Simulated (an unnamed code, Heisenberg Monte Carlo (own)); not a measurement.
# MnTlF3: the spin model worked by hand

Given the computed couplings of MnTlF3, work out by hand what they imply, and check the program's own numbers.

Program: the unnamed code. Level of theory: PBEsol with U = 4 eV on Mn d; plane-wave spin-polarised DFT, collinear, PAW, exchange couplings from one run's states; PAW set soft_1. Results are calculated unless marked as measured.

In doubt: couplings from runs with rigid moments are approximate, which bears on exchange couplings and what follows from them.

### 1. The structure

Symmetry: Cm, No. 8, monoclinic system. The conventional cell has a = 5.991 Å, b = 5.990 Å, c = 4.234 Å, α = 90.00°, β = 90.03°, γ = 90.00°. Nearest to Mn lie 6 F at 2.12 Å. Tl has 12 F at 2.96 to 3.03 Å nearest. Nearest to F lie 2 Mn at 2.12 Å. F has 2 Mn at 2.12 Å nearest. Farther neighbours and most contacts between anions are not listed.

Structure file:

```cif
data_structure
_symmetry_space_group_name_H-M 'P 1'
_symmetry_Int_Tables_number 1
_cell_length_a 8.4717
_cell_length_b 5.9906
_cell_length_c 5.9879
_cell_angle_alpha 60.006
_cell_angle_beta 44.994
_cell_angle_gamma 44.998
_cell_volume 151.92
loop_
_atom_site_label
_atom_site_type_symbol
_atom_site_fract_x
_atom_site_fract_y
_atom_site_fract_z
_atom_site_occupancy
Mn1 Mn 0.75596 0.49777 0.48809 1
Mn2 Mn 0.25596 0.49777 0.48809 1
Tl3 Tl 0.50466 0.99552 0.99068 1
Tl4 Tl 0.00466 0.99552 0.99068 1
F5 F 0.00707 0.49752 0.48642 1
F6 F 0.50707 0.49752 0.48642 1
F7 F 0.50616 0.50078 0.98767 1
F8 F 0.00616 0.50078 0.98767 1
F9 F 0.50651 0.99808 0.48642 1
F10 F 0.00651 0.99808 0.48642 1
```

### 2. What the run gave

Contents of input.yaml:

```yaml
crystal:
  lattice:
    - [5.9905769958, -5.990187503, 0.0]
    - [5.9905769958, 0.0, 0.0]
    - [2.9934303453, -2.9950937515, 4.2336875318]
  atoms:
    - { symbol: Mn, position: [0.755955265, 0.4977693, 0.48808947], spin: 4.2 }
    - { symbol: Mn, position: [0.255955265, 0.4977693, 0.48808947], spin: -4.2 }
    - { symbol: Tl, position: [0.5046616, 0.99551631, 0.9906768] }
    - { symbol: Tl, position: [0.0046616, 0.99551631, 0.9906768] }
    - { symbol: F, position: [0.007066185, 0.49752358, 0.48642039] }
    - { symbol: F, position: [0.507066185, 0.49752358, 0.48642039] }
    - { symbol: F, position: [0.50616307, 0.50078372, 0.98767386] }
    - { symbol: F, position: [0.00616307, 0.50078372, 0.98767386] }
    - { symbol: F, position: [0.506513425, 0.99807634, 0.48642039] }
    - { symbol: F, position: [0.006513425, 0.99807634, 0.48642039] }
magnetization:
  spin_polarized: true
kpoints:
  mp_grid: { grid: [3, 6, 6] }
  band_path:
    path:
      - [0.0, 0.0, 0.0]
      - [-0.7502379901, 0.0, -0.3751189951]
      - [-0.2497620099, 0.0, -0.6248810049]
      - [0.0, 0.0, -0.5]
      - [0.0, 0.0, 0.0]
      - [-0.5, -0.5, -0.5]
      - [-0.9998447627, -0.5, -0.7499223814]
    npoints: 11
hamiltonian:
  xc: pbesol
  hubbard:
    sites: [{ species: Mn, l: d, u_eff: 4.0, starting_ns: occupation_matrices }]
    projectors: ortho-atomic
  pseudopotentials: { kind: paw, paw: { folder: soft_1 }, xc_functional: pbe }
scf:
  occupations: { method: fermi_dirac, width: 0.05 }
  lower_state_search: "off"
output:
  write_bands: true
  eigenstates:
    nscf_kmesh: { grid: [3, 6, 6] }
    top_band: c98
    exchange_couplings: { magnetic: [{ species: Mn }] }
checkpoint:
  read: ground.run
```

Command:

```console
> dft run input.yaml --threads 4 --pin off --max-ram 8192MiB --backend cpu --events-out ev --progress --plain --runs-dir out
```

Numbers of over 12 decimals in the logs are rounded to 6 here.

What it wrote:

```text
[...]
k-point 1 ↑: bands = [... 45 lower, 4.4809, 4.5351, 5.8974, 5.9167, 11.6984, 11.6991, 11.8263, 12.0409, ... 11 higher]
  k-point 2 ↑: bands = [... 45 lower, 4.7379, 5.0744, 5.7555, 5.8983, 10.1952, 11.0904, 11.0912, 12.1137, ... 11 higher]
  k-point 33 ↓: bands = [... 45 lower, 5.0105, 5.2236, 5.8784, 5.9597, 10.5083, 10.7341, 11.4701, 11.9420, ... 11 higher]
Occupation matrices written to <dir>
[key lines of the parts left out:]
SCF converged after 13 iterations
Magnetization: 0.0000 μB (49.0000 up, 49.0000 down)
Free energy (F): -35138.215186 eV
Fermi energy:    7.783819 eV
```

Elapsed: 3.2 min, on 4 threads of AMD EPYC 9R14 (Zen 4), shared host; peak memory 2.2 GiB; 12 min of CPU time.

This run about the antiferromagnetic state, at constrained moments, gave the couplings below. The convention is E = −Σ J_ij e_i·e_j over ordered pairs of unit vectors, so every pair counts twice and J > 0 favours parallel moments. The Mn atoms that carry the moments see the same couplings, so one of them stands for all; s is +1 for neighbours whose moment is parallel in this state and −1 for opposed ones.

```
distance (Å)  neighbours z   s  J (meV)
        4.23             2  -1    -1.73
        4.24             4  -1    -2.02
        5.99            12  +1  -0.0418
```

Shells beyond 5.99 Å are left out: from this cut on the running sum stays, over the next shells, within 2.5 % of the sum out to 10.4 Å, so closeness to the program's value is partly built in; the exercise shows the formula.

### 3. The molecular field

Replace the neighbours of one spin by their thermal mean, ⟨e_j⟩ = s_j m ẑ. Since each pair enters the energy twice, the spin feels E = −h e_z with h = 2 J₀ m and J₀ = Σ z s J. A classical unit vector in this field has m = L(h/k_BT), and the Langevin function starts as L(x) ≈ x/3. A solution with m ≠ 0 first appears where 2 J₀/(3 k_BT) = 1.

| distance (Å) | z × s × J | term (meV) | running J₀ (meV) | 2 J₀/3k_B (K) |
| --- | --- | --- | --- | --- |
| 4.23 | 2 × (-1) × (-1.73) | 3.46 | 3.46 | 26.8 |
| 4.24 | 4 × (-1) × (-2.02) | 8.08 | 11.5 | 89.3 |
| 5.99 | 12 × (+1) × (-0.0418) | -0.502 | 11.0 | 85.4 |

With k_B = 0.08617 meV/K: T = 2 × 11.04 / (3 × 0.08617) = 85.4 K. The program, summing all shells, gives 86.0 K.

### 4. Energies of other orders

The energy of a collinear order is −Σ z s J a spin, with the signs s of that order. Summed by program over every pair out to 10.4 Å, against the free energies of self-consistent runs at a smearing of 0.05 eV (meV a magnetic atom, above «antiferro q=(1/2,1/2,1/2) +−»; q in fractions of the reciprocal vectors of the smallest cell):

| typed order | from the couplings | self-consistent | largest moment (μB) |
| --- | --- | --- | --- |
| antiferro q=(0,1/2,1/2) +− | 7.51 | 6.08 | 4.22 |
| antiferro q=(0,0,1/2) +− | 15.5 | 13.0 | 4.23 |
| ferro + | 23.2 | 21.2 | 4.23 |

### 5. What came out

| Item | Value |
| --- | --- |
| J₀ from the table | 11.0 meV |
| mean-field temperature by hand | 85.4 K |
| mean-field temperature of the program | 86.0 K |

The table gives J₀ = 11.0 meV and a mean-field temperature of 85.4 K, 0.75 % from the program's value. Summed by distance, the neighbours at 4.24 Å support the order most, with 8.08 meV. The couplings miss the energies of the other orders by up to 24 %; leaving out the last 1 Å of pairs moves the sums by up to 0.0334 meV. Fluctuations lower the estimate: 55.8 K by Tyablikov, 57.3 K by Monte Carlo (own code), smoothed heat-capacity peak and 63.3 K by its susceptibility peak, against 86.0 K in mean field.

What this leaves open: In sibling runs with other settings (the kind of rotation, the Hubbard U and strain; 1 of 12 at rigid moments) the mean-field temperature, where this order stays the lowest by its couplings, runs from 40.0 to 232 K. This exercise is set only for crystals whose listed pairs give the program's mean-field value within 4 %, so that agreement is no test of the method. Temperatures are for classical spins of fixed length. The cell is a computed entry of a database, at its computed volume; whether it is the phase that this substance takes at low temperature was not checked, so the results belong to this structure alone. The program's own search for lower states was off in the run that this rests on.

[Logs and program files are shortened in this print: banners, set-up blocks, solver, clock and traceback lines can be left out without a mark of their own.]

[Logs are printed without paths, hosts, clocks, repeated set-up lines and the standing remarks that a program may print on its own settings, such as how far it seeks lower states.]

[Hosts, paths, dates, database ids (printed as entryN), source tags and the programs' standing remarks are cut or masked in the printed files.]

[Where a cell is said to come from a database of computed structures, the database is the Materials Project.]
